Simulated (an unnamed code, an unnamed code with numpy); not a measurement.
# LuCuS2: band edges against volume, part 2 of 2

How does the volume move the gap of LuCuS2? The cell was relaxed beforehand at this level; its volume lies 2.8 % under that of the starting entry.

unnamed code; DFT PBEsol, scalar-relativistic, plane waves, PAW.

So far, gap (eV): step 5 (curvature at the band edges, V/V0 1.06) 1.33; step 8 (V/V0 1.03) 1.26.

### Step 11. Curvature at the band edges, V/V0 0.97

The input, input.yaml:

```yaml
crystal:
  lattice:
    - [3.760277661, 0.0, 0.0]
    - [-1.8801388305, 3.2564959797, 0.0]
    - [0.0, 0.0, 5.9301374938]
  atoms:
    - { symbol: Lu, position: [0.3333333333, 0.6666666667, 0.0060210216] }
    - { symbol: Cu, position: [0.6666666667, 0.3333333333, 0.3916154568] }
    - { symbol: S, position: [0.6666666667, 0.3333333333, 0.7693905073] }
    - { symbol: S, position: [0.0, 0.0, 0.2759740143] }
kpoints:
  mp_grid: { grid: [9, 9, 6] }
hamiltonian:
  xc: pbesol
scf:
  occupations: { method: gaussian, width: 0.01 }
  n_extra_bands: 10
output:
  eigenvalues: true
  eigenstates:
    kpoints:
      - [0.0, -0.5, -0.5]
      - [0.004787734, -0.502393867, -0.5]
      - [0.0, -0.495853701, -0.5]
      - [0.0, -0.5, -0.492449514]
      - [0.003385439, -0.498760843, -0.5]
      - [0.003385439, -0.504624596, -0.5]
      - [0.003385439, -0.50169272, -0.494661]
      - [0.003385439, -0.50169272, -0.505339]
      [... 204 more points cut here ...]
checkpoint:
  read: start.run
  write: ck
  compress: false
  write_wavefunctions: false
  write_every: 100000
```

Command:

```sh
> dft run input.yaml --threads 4 --pin off --max-ram 8192MiB --backend cpu --events-out ev --progress --plain --runs-dir out
```

Run time: 14 s. Hardware: 4 threads of Arm Neoverse V2, shared host; peak memory 0.56 GiB.

At V/V0 = 0.97 the gap is 1.10 eV, from Γ to L, against 1.26 eV (Γ to L) at 1.03.

### Step 12. Another volume, V/V0 0.94

The cell differs from the one that the last finished run ended in (a 3.760 → 3.722 Å, b 3.760 → 3.722 Å, c 5.930 → 5.867 Å).

The input, input.yaml:

```yaml
crystal:
  lattice:
    - [3.7215473049, 0.0, 0.0]
    - [-1.8607736525, 3.2229545074, 0.0]
    - [0.0, 0.0, 5.8669667115]
  atoms:
    - { symbol: Lu, position: [0.3333333333, 0.6666666667, 0.0052906741] }
    - { symbol: Cu, position: [0.6666666667, 0.3333333333, 0.3924733509] }
    - { symbol: S, position: [0.6666666667, 0.3333333333, 0.7708199784] }
    - { symbol: S, position: [0.0, 0.0, 0.2744169966] }
kpoints:
  mp_grid: { grid: [9, 9, 6] }
hamiltonian:
  xc: pbesol
scf:
  occupations: { method: gaussian, width: 0.02 }
output:
  forces: true
  stress: true
  eigenvalues: true
relax:
  adjacent_minimum: "off"
  f_tol: 0.001
  max_steps: 60
  cell: { stress_tol: 0.02, fix: [volume] }
```

Run time: 24 s. Hardware: 4 threads; peak memory 0.47 GiB; 93 s of CPU time.

The steps of the relaxation:

| step | energy less that of the first step (eV) | largest force component (eV/Å) | pressure (GPa) | volume (Å³) |
| --- | --- | --- | --- | --- |
| 1 | 0.0000 | 0.3037 | 6.71 | 70.37 |
| 2 | -0.0042 | 0.0888 | 6.35 | 70.37 |
| 3 | -0.0047 | 0.0235 | 6.39 | 70.37 |
| 4 | -0.0047 | 0.0063 | 6.38 | 70.37 |
| 5 | -0.0047 | 0.0001 | 6.38 | 70.37 |
| 6* | -0.0047 | 0.0001 | 6.37 | 70.37 |

Relaxation steps marked * repeat the geometry before them on a plane-wave basis chosen anew for their cell, so energy and pressure can jump there.

The run keeps the 6 symmetry operations that it works with, so distortions that break them were not tested.

| conventional cell, symmetrised | before | after | change |
| --- | --- | --- | --- |
| a (Å) | 3.722 | 3.721 | -0.0 % |
| b (Å) | 3.722 | 3.721 | -0.0 % |
| c (Å) | 5.867 | 5.870 | +0.0 % |
| volume (Å³/atom) | 17.59 | 17.59 | -0.0 % |

The atoms that moved most (Å, as changes of fractional coordinates times the final cell):

| atom | dx | dy | dz | length |
| --- | --- | --- | --- | --- |
| S4 | 0.000 | 0.000 | 0.018 | 0.018 |
| S3 | 0.000 | 0.000 | -0.016 | 0.016 |
| Cu2 | 0.000 | 0.000 | -0.010 | 0.010 |
| Lu1 | 0.000 | 0.000 | 0.009 | 0.009 |

Final coordinates:

```xyz
4
Lattice="3.7207 0.0000 0.0000 -1.8603 3.2222 0.0000 0.0000 0.0000 5.8698" Properties=species:S:1:pos:R:3 pbc="T T T"
Lu    0.0000    2.1481    0.0396
Cu    1.8603    1.0741    2.2938
S     1.8603    1.0741    4.5082
S     0.0000    0.0000    1.6285
```

The relaxation ends with a largest force component of 1.3e-4 eV/Å.

### Step 13. Bands over the whole zone, band mesh 18×18×8, V/V0 0.94

The input, input.yaml:

```yaml
crystal:
  lattice:
    - [3.7206547108, 0.0, 0.0]
    - [-1.8603273554, 3.2221814983, 0.0]
    - [0.0, 0.0, 5.8697820481]
  atoms:
    - { symbol: Lu, position: [0.3333333333, 0.6666666667, 0.006741281] }
    - { symbol: Cu, position: [0.6666666667, 0.3333333333, 0.3907813594] }
    - { symbol: S, position: [0.6666666667, 0.3333333333, 0.7680325809] }
    - { symbol: S, position: [0.0, 0.0, 0.2774457787] }
kpoints:
  mp_grid: { grid: [9, 9, 6] }
  band_path:
    path:
      - [[0.0, 0.0, 0.0], [0.5, 0.0, 0.0], [0.33333333, 0.33333333, 0.0], [0.0, 0.0, 0.0], [0.0, 0.0, 0.5], [0.5, 0.0, 0.5], [0.33333333, 0.33333333, 0.5], [0.0, 0.0, 0.5]]
      - [[0.5, 0.0, 0.5], [0.5, 0.0, 0.0]]
      - [[0.33333333, 0.33333333, 0.5], [0.33333333, 0.33333333, 0.0]]
    npoints: 8
hamiltonian:
  xc: pbesol
scf:
  occupations: { method: gaussian, width: 0.01 }
  n_extra_bands: 10
output:
  eigenvalues: true
  boltztrap: { nscf_kmesh: [18, 18, 8] }
checkpoint:
  read: start.run
  write: ck
  compress: false
  write_wavefunctions: false
  write_every: 100000
```

Run time: 16 s. Hardware: 4 threads; peak memory 0.6 GiB; 62 s of CPU time.

Electronic bands along the path, in eV, zero at the Fermi level of the run; v1 is the highest filled band, c1 the lowest empty one:

| point | v4 | v3 | v2 | v1 | c1 | c2 | c3 | c4 |
| --- | --- | --- | --- | --- | --- | --- | --- | --- |
| Γ | -2.85 | -0.74 | -0.53 | -0.53 | 1.42 | 2.02 | 2.02 | 2.13 |
| halfway | -2.71 | -2.34 | -1.54 | -1.44 | 1.10 | 2.53 | 3.18 | 4.15 |
| M | -3.13 | -2.72 | -2.63 | -2.21 | 0.77 | 3.85 | 4.29 | 4.58 |
| halfway | -3.19 | -2.85 | -2.66 | -2.00 | 1.64 | 3.37 | 3.49 | 4.63 |
| K | -3.10 | -2.85 | -2.51 | -2.12 | 2.37 | 3.20 | 3.21 | 4.27 |
| halfway | -2.88 | -2.48 | -2.11 | -1.27 | 1.65 | 2.20 | 3.28 | 3.98 |
| Γ | -2.85 | -0.74 | -0.53 | -0.53 | 1.42 | 2.02 | 2.02 | 2.13 |
| halfway | -2.67 | -1.45 | -0.81 | -0.81 | 1.41 | 1.92 | 1.92 | 2.96 |
| A | -2.46 | -2.02 | -1.12 | -1.12 | 1.40 | 1.84 | 1.84 | 3.48 |
| halfway | -2.78 | -2.20 | -1.84 | -1.52 | 1.04 | 2.96 | 3.23 | 3.61 |
| L | -3.20 | -3.02 | -1.59 | -1.44 | 0.49 | 2.92 | 3.69 | 4.25 |
| halfway | -3.14 | -2.78 | -2.14 | -1.73 | 1.18 | 3.24 | 3.75 | 4.04 |
| H | -3.10 | -2.59 | -2.36 | -2.17 | 2.05 | 2.91 | 3.08 | 4.86 |
| halfway | -2.70 | -2.29 | -1.86 | -1.85 | 1.71 | 2.16 | 3.28 | 3.73 |
| A | -2.46 | -2.02 | -1.12 | -1.12 | 1.40 | 1.84 | 1.84 | 3.48 |
| jump to L | -3.20 | -3.02 | -1.59 | -1.44 | 0.49 | 2.92 | 3.69 | 4.25 |
| halfway | -3.02 | -3.02 | -2.17 | -1.84 | 0.69 | 3.27 | 4.31 | 4.47 |
| M | -3.13 | -2.72 | -2.63 | -2.21 | 0.77 | 3.85 | 4.29 | 4.58 |
| jump to H | -3.10 | -2.59 | -2.36 | -2.17 | 2.05 | 2.91 | 3.08 | 4.86 |
| halfway | -2.98 | -2.64 | -2.42 | -2.37 | 2.60 | 2.64 | 3.13 | 4.63 |
| K | -3.10 | -2.85 | -2.51 | -2.12 | 2.37 | 3.20 | 3.21 | 4.27 |

On this path the gap is indirect, 1.01 eV, with the valence top at Γ and the conduction bottom at L. The least direct gap is 1.93 eV.

### Step 14. Curvature at the band edges, V/V0 0.94

input.yaml, the sections that differ from step 13:

```yaml
kpoints:
  mp_grid: { grid: [9, 9, 6] }
output:
  eigenvalues: true
  eigenstates:
    kpoints:
      - [0.0, -0.5, -0.5]
      - [0.004737285, -0.502368642, -0.5]
      - [0.0, -0.495897391, -0.5]
      - [0.0, -0.5, -0.492526361]
      - [0.003349766, -0.4987739, -0.5]
      - [0.003349766, -0.504575866, -0.5]
      - [0.003349766, -0.501674883, -0.494715339]
      - [0.003349766, -0.501674883, -0.505284661]
      [... 151 more points cut here ...]
# crystal, hamiltonian, scf, checkpoint: as in step 13
```

Wall time 11 s (4 threads); peak memory 0.51 GiB; 41 s of CPU time.

At V/V0 = 0.94 the gap is 1.01 eV, from Γ to L, against 1.10 eV (Γ to L) at 0.97.

### Step 15. Another volume, V/V0 0.9

The cell differs from the one that the last finished run ended in (a 3.721 → 3.668 Å, b 3.721 → 3.668 Å, c 5.870 → 5.783 Å).

The input, input.yaml:

```yaml
crystal:
  lattice:
    - [3.6679924156, 0.0, 0.0]
    - [-1.8339962078, 3.1765746128, 0.0]
    - [0.0, 0.0, 5.7825381857]
  atoms:
    - { symbol: Lu, position: [0.3333333333, 0.6666666667, 0.0052906741] }
    - { symbol: Cu, position: [0.6666666667, 0.3333333333, 0.3924733509] }
    - { symbol: S, position: [0.6666666667, 0.3333333333, 0.7708199784] }
    - { symbol: S, position: [0.0, 0.0, 0.2744169966] }
kpoints:
  mp_grid: { grid: [9, 9, 6] }
hamiltonian:
  xc: pbesol
scf:
  occupations: { method: gaussian, width: 0.02 }
output:
  forces: true
  stress: true
  eigenvalues: true
relax:
  adjacent_minimum: "off"
  f_tol: 0.001
  max_steps: 60
  cell: { stress_tol: 0.02, fix: [volume] }
```

The job ended after 30 s (4 threads; peak memory 0.46 GiB).

The relaxation ends with a largest force component of 2.9e-5 eV/Å.

### Step 16. Band mesh and path, band mesh 18×18×8, V/V0 0.9

The input, input.yaml:

```yaml
crystal:
  lattice:
    - [3.6660604359, 0.0, 0.0]
    - [-1.8330302179, 3.1749014693, 0.0]
    - [0.0, 0.0, 5.7886344792]
  atoms:
    - { symbol: Lu, position: [0.3333333333, 0.6666666667, 0.00768922] }
    - { symbol: Cu, position: [0.6666666667, 0.3333333333, 0.3897439021] }
    - { symbol: S, position: [0.6666666667, 0.3333333333, 0.7663046737] }
    - { symbol: S, position: [0.0, 0.0, 0.2792632042] }
kpoints:
  mp_grid: { grid: [9, 9, 6] }
  band_path:
    path:
      - [[0.0, 0.0, 0.0], [0.5, 0.0, 0.0], [0.33333333, 0.33333333, 0.0], [0.0, 0.0, 0.0], [0.0, 0.0, 0.5], [0.5, 0.0, 0.5], [0.33333333, 0.33333333, 0.5], [0.0, 0.0, 0.5]]
      - [[0.5, 0.0, 0.5], [0.5, 0.0, 0.0]]
      - [[0.33333333, 0.33333333, 0.5], [0.33333333, 0.33333333, 0.0]]
    npoints: 8
hamiltonian:
  xc: pbesol
scf:
  occupations: { method: gaussian, width: 0.01 }
  n_extra_bands: 10
output:
  eigenvalues: true
  boltztrap: { nscf_kmesh: [18, 18, 8] }
checkpoint:
  read: start.run
  write: ck
  compress: false
  write_wavefunctions: false
  write_every: 100000
```

Wall time 16 s (4 threads); peak memory 0.59 GiB.

### Step 17. Curvature at the band edges, V/V0 0.9

input.yaml, the sections that differ from step 16:

```yaml
kpoints:
  mp_grid: { grid: [9, 9, 6] }
output:
  eigenvalues: true
  eigenstates:
    kpoints:
      - [0.0, -0.5, -0.5]
      - [0.004667773, -0.502333887, -0.5]
      - [0.0, -0.49595759, -0.5]
      - [0.0, -0.5, -0.492629682]
      - [0.003300614, -0.498791891, -0.5]
      - [0.003300614, -0.504508723, -0.5]
      - [0.003300614, -0.501650307, -0.494788398]
      - [0.003300614, -0.501650307, -0.505211602]
      [... 98 more points cut here ...]
# crystal, hamiltonian, scf, checkpoint: as in step 16
```

It took 8 s on 4 threads; peak memory 0.45 GiB.

Principal masses from central differences at 0.008 and 0.03 1/Å; none where several bands meet, where no mass tensor could be fitted or where the gap at the point is too small for a parabola. Band extrema:

| band | point | k1 | k2 | k3 | valleys in the zone | degeneracy | E - E_VBM (eV) | direct gap there (eV) | m1 (m_e) | m2 (m_e) | m3 (m_e) | DOS mass of one valley (m_e) | conductivity mass (m_e) | non-parabolicity (1/eV) |
| --- | --- | --- | --- | --- | --- | --- | --- | --- | --- | --- | --- | --- | --- | --- |
| conduction | L | 0 | -0.5 | -0.5 | 3 | 1 | 0.8776 | 1.862 | 0.294 | 0.4 | 2.47 | 0.662 | 0.476 | - |
| valence | Γ | 0 | 0 | 0 | 1 | 2 | 0 | 1.978 | - | - | - | - | - | - |

At V/V0 = 0.9 the gap is 0.88 eV, from Γ to L, against 1.01 eV (Γ to L) at 0.94.

### Step 18. Another volume, V/V0 0.85

The cell differs from the one that the last finished run ended in (a 3.666 → 3.599 Å, b 3.666 → 3.599 Å, c 5.789 → 5.673 Å).

The input, input.yaml:

```yaml
crystal:
  lattice:
    - [3.5987684225, 0.0, 0.0]
    - [-1.7993842113, 3.1166248762, 0.0]
    - [0.0, 0.0, 5.6734075391]
  atoms:
    - { symbol: Lu, position: [0.3333333333, 0.6666666667, 0.0052906741] }
    - { symbol: Cu, position: [0.6666666667, 0.3333333333, 0.3924733509] }
    - { symbol: S, position: [0.6666666667, 0.3333333333, 0.7708199784] }
    - { symbol: S, position: [0.0, 0.0, 0.2744169966] }
kpoints:
  mp_grid: { grid: [9, 9, 6] }
hamiltonian:
  xc: pbesol
scf:
  occupations: { method: gaussian, width: 0.02 }
output:
  forces: true
  stress: true
  eigenvalues: true
relax:
  adjacent_minimum: "off"
  f_tol: 0.001
  max_steps: 60
  cell: { stress_tol: 0.02, fix: [volume] }
```

Elapsed: 23 s, on 4 threads; peak memory 0.46 GiB.

The relaxation ends with a largest force component of 6.7e-4 eV/Å.

### Step 19. Bands over the whole zone, band mesh 18×18×8, V/V0 0.85

The input, input.yaml:

```yaml
crystal:
  lattice:
    - [3.5954323608, 0.0, 0.0]
    - [-1.7977161804, 3.113735762, 0.0]
    - [0.0, 0.0, 5.6839406915]
  atoms:
    - { symbol: Lu, position: [0.3333333333, 0.6666666667, 0.0088400413] }
    - { symbol: Cu, position: [0.6666666667, 0.3333333333, 0.3885227976] }
    - { symbol: S, position: [0.6666666667, 0.3333333333, 0.7642975017] }
    - { symbol: S, position: [0.0, 0.0, 0.2813406594] }
kpoints:
  mp_grid: { grid: [9, 9, 6] }
  band_path:
    path:
      - [[0.0, 0.0, 0.0], [0.5, 0.0, 0.0], [0.33333333, 0.33333333, 0.0], [0.0, 0.0, 0.0], [0.0, 0.0, 0.5], [0.5, 0.0, 0.5], [0.33333333, 0.33333333, 0.5], [0.0, 0.0, 0.5]]
      - [[0.5, 0.0, 0.5], [0.5, 0.0, 0.0]]
      - [[0.33333333, 0.33333333, 0.5], [0.33333333, 0.33333333, 0.0]]
    npoints: 8
hamiltonian:
  xc: pbesol
scf:
  occupations: { method: gaussian, width: 0.01 }
  n_extra_bands: 10
output:
  eigenvalues: true
  boltztrap: { nscf_kmesh: [18, 18, 8] }
checkpoint:
  read: start.run
  write: ck
  compress: false
  write_wavefunctions: false
  write_every: 100000
```

It took 15 s on 4 threads; peak memory 0.56 GiB; 59 s of CPU time.

The electronic bands at the labelled points (eV, zero at the Fermi level of the run; v1 is the highest filled band, c1 the lowest empty one):

| point | v4 | v3 | v2 | v1 | c1 | c2 | c3 | c4 |
| --- | --- | --- | --- | --- | --- | --- | --- | --- |
| Γ | -3.01 | -0.63 | -0.37 | -0.37 | 1.56 | 2.01 | 2.01 | 2.47 |
| halfway | -2.84 | -2.56 | -1.65 | -1.51 | 1.05 | 2.73 | 3.32 | 4.60 |
| M | -3.53 | -2.90 | -2.89 | -2.41 | 0.74 | 4.26 | 4.66 | 4.99 |
| halfway | -3.61 | -3.22 | -2.91 | -2.16 | 1.70 | 3.68 | 3.77 | 5.04 |
| K | -3.47 | -3.21 | -2.82 | -2.27 | 2.50 | 3.43 | 3.45 | 4.67 |
| halfway | -3.07 | -2.73 | -2.32 | -1.30 | 1.59 | 2.35 | 3.62 | 4.19 |
| Γ | -3.01 | -0.63 | -0.37 | -0.37 | 1.56 | 2.01 | 2.01 | 2.47 |
| halfway | -2.81 | -1.48 | -0.73 | -0.73 | 1.59 | 1.91 | 1.91 | 3.22 |
| A | -2.55 | -2.21 | -1.13 | -1.13 | 1.59 | 1.83 | 1.83 | 3.68 |
| halfway | -2.96 | -2.42 | -1.98 | -1.56 | 1.01 | 3.10 | 3.41 | 4.00 |
| L | -3.60 | -3.44 | -1.58 | -1.45 | 0.32 | 3.09 | 4.13 | 4.47 |
| halfway | -3.55 | -3.14 | -2.29 | -1.82 | 1.08 | 3.39 | 4.03 | 4.42 |
| H | -3.50 | -2.86 | -2.61 | -2.42 | 2.06 | 3.07 | 3.20 | 5.37 |
| halfway | -2.90 | -2.44 | -2.01 | -1.99 | 1.73 | 2.21 | 3.42 | 4.18 |
| A | -2.55 | -2.21 | -1.13 | -1.13 | 1.59 | 1.83 | 1.83 | 3.68 |
| jump to L | -3.60 | -3.44 | -1.58 | -1.45 | 0.32 | 3.09 | 4.13 | 4.47 |
| halfway | -3.44 | -3.33 | -2.33 | -1.91 | 0.64 | 3.53 | 4.64 | 4.80 |
| M | -3.53 | -2.90 | -2.89 | -2.41 | 0.74 | 4.26 | 4.66 | 4.99 |
| jump to H | -3.50 | -2.86 | -2.61 | -2.42 | 2.06 | 3.07 | 3.20 | 5.37 |
| halfway | -3.36 | -2.95 | -2.69 | -2.57 | 2.71 | 2.79 | 3.29 | 5.11 |
| K | -3.47 | -3.21 | -2.82 | -2.27 | 2.50 | 3.43 | 3.45 | 4.67 |

On this path the gap is indirect, 0.68 eV, with the valence top at Γ and the conduction bottom at L. The least direct gap is 1.76 eV.

### Step 20. Effective masses, V/V0 0.85

input.yaml, the sections that differ from step 19:

```yaml
kpoints:
  mp_grid: { grid: [9, 9, 6] }
output:
  eigenvalues: true
  eigenstates:
    kpoints:
      - [0.0, -0.5, -0.5]
      - [0.004577847, -0.502288923, -0.5]
      - [0.0, -0.496035468, -0.5]
      - [0.0, -0.5, -0.492762982]
      - [0.003237026, -0.498815166, -0.5]
      - [0.003237026, -0.50442186, -0.5]
      - [0.003237026, -0.501618513, -0.494882655]
      - [0.003237026, -0.501618513, -0.505117345]
      [... 98 more points cut here ...]
# crystal, hamiltonian, scf, checkpoint: as in step 19
```

Wall time 7.6 s (4 threads); peak memory 0.43 GiB; 29 s of CPU time.

At V/V0 = 0.85 the gap is 0.68 eV, from Γ to L, against 0.88 eV (Γ to L) at 0.9.

### Step 21. The series

This step: DFT PBEsol, scalar-relativistic, plane waves, PAW (unnamed code with numpy post-processing).

Series, by row:

| V/V0 | pressure (GPa) | gap (eV) | VBM | CBM | electron conductivity mass (m_e) | hole conductivity mass (m_e) |
| --- | --- | --- | --- | --- | --- | --- |
| 1.06 | -4.56 | 1.331 | Γ | L | 0.703 | 0.72 |
| 1.03 | -2.47 | 1.262 | Γ | L | 0.654 | 0.657 |
| 0.97 | 2.92 | 1.104 | Γ | L | 0.569 | 0.547 |
| 0.94 | 6.37 | 1.013 | Γ | L | 0.527 | 0.488 |
| 0.9 | 11.98 | 0.8776 | Γ | L | 0.476 | 0.434 |
| 0.85 | 21.01 | 0.6841 | Γ | L | 0.418 | 0.376 |

Table of gap by pressure:

| pressure (GPa) | gap (eV) |
| --- | --- |
| -4.6 | 1.33 |
| -2.5 | 1.26 |
| 2.9 | 1.10 |
| 6.4 | 1.01 |
| 12.0 | 0.878 |
| 21.0 | 0.684 |

### Step 22. Summary of results

```yaml
v_v0_first_and_last: 1.06 and 0.85
pressure_gpa_first_and_last: -4.56 and 21.01
gap_ev_first_and_last: 1.331 and 0.6841
electron_conductivity_mass_m_e_first_and_last: 0.703 and 0.418
hole_conductivity_mass_m_e_first_and_last: 0.72 and 0.376
```

**Reading.** A parabola through the 4 points from -4.6 to 6.4 GPa with the conduction minimum at L gives a gap of 1.19 eV and a slope of -30 meV/GPa at zero pressure. The gap narrows with pressure over the whole range. A real crystal may change phase within this range. Semilocal functionals usually give gaps that are too small, and light masses that are too light along with them. Spin–orbit coupling is left out, which can shift and split bands of the heavier elements.

[Launcher and loader lines and one remark on files are left out of these logs.]

[Logs are printed without paths, hosts, clocks, repeated set-up lines and the standing remarks that a program may print on its own settings, such as how far it seeks lower states.]

[Hosts, paths, dates, database ids (printed as entryN), source tags and the programs' standing remarks are cut or masked in the printed files.]
